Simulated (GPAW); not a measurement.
A computed Se K-edge spectrum of one site in a crystal of Se and Ta. Method: GPAW, LDA, excited-electron core hole (neutral cell) in a small cell, dipole transitions, broadening that rises with energy, without spin-orbit coupling.

Energy from the lowest empty level; intensity scaled to a mean of 1 over the first 20 eV:

```csv
E (eV),intensity
-2.0,0.01
-1.0,0.03
0.0,0.13
1.0,0.48
2.0,1.25
3.0,1.66
4.0,1.36
5.0,0.92
6.0,0.72
7.0,0.82
8.0,1.03
9.0,1.14
10.0,1.18
11.0,1.28
12.0,1.37
13.0,1.26
14.0,1.02
15.0,0.82
16.0,0.73
17.0,0.76
18.0,0.81
19.0,0.81
20.0,0.80
21.0,0.82
22.0,0.88
23.0,0.92
24.0,0.96
25.0,0.98
26.0,0.99
27.0,0.96
28.0,0.93
29.0,0.92
30.0,0.92
31.0,0.93
32.0,0.96
```

**Question.** Which coordination does this site have?

A K edge sees empty p states; the first features are Se p mixed into the empty d states of the Ta neighbours, and the broad ones above probably into the cations' higher empty bands. It is atom 2 of TaSe2 (R3m), with 3 Ta at 2.61 Å (pyramidal, site symmetry 3m). Its main maxima below 30 eV lie at 3.0 eV (1.66), 12.0 eV (1.37) and 25.6 eV (0.99). A near-edge spectrum doesn't fix the structure by itself; it is matched against candidates. The script folds with a Gaussian, whereas the core hole's own line is a Lorentzian, so the onset is too steep and the first peak too high. The primitive cell holds an odd number of electrons, so a spin-paired run has to come out metallic; that is right for a metal, but some such compounds are magnetic or distorted insulators. The crystal has 2 inequivalent Se sites and not all are shown here, while a measurement adds them all. The structure is a computed Materials Project entry and may be a hypothetical form.

Run times and hardware (GPAW, LDA, TaSe2, cutoff 430 eV), all on 4 MPI ranks of Arm Neoverse V2, shared host:

| run | atoms | k-mesh | spectrum's k-mesh | empty bands | core hole | wall time |
| --- | --- | --- | --- | --- | --- | --- |
| SCF | 3 | 8×8×8 | – | – | – | 66 s |
| core-level spectrum | 12 | 4×4×4 | 5×5×5 | 190 | XCH | 8.5 min |

[Banner, clock and machine lines of the logs are left out without a mark of their own.]

[Logs are printed without paths, hosts, clocks, repeated set-up lines and the standing remarks that a program may print on its own settings, such as how far it seeks lower states.]

[Hosts, paths, dates, database ids (printed as entryN), source tags and the programs' standing remarks are cut or masked in the printed files.]

[Lists of maxima count a maximum above −3 eV only where it reaches 4 % of the highest in the window and stands out from its surroundings by 2 % of it (1.5 % where it reaches 55 %); shoulders and weaker maxima are passed over, and of the rest the first, up to two pre-edge ones and the few strongest are named.]
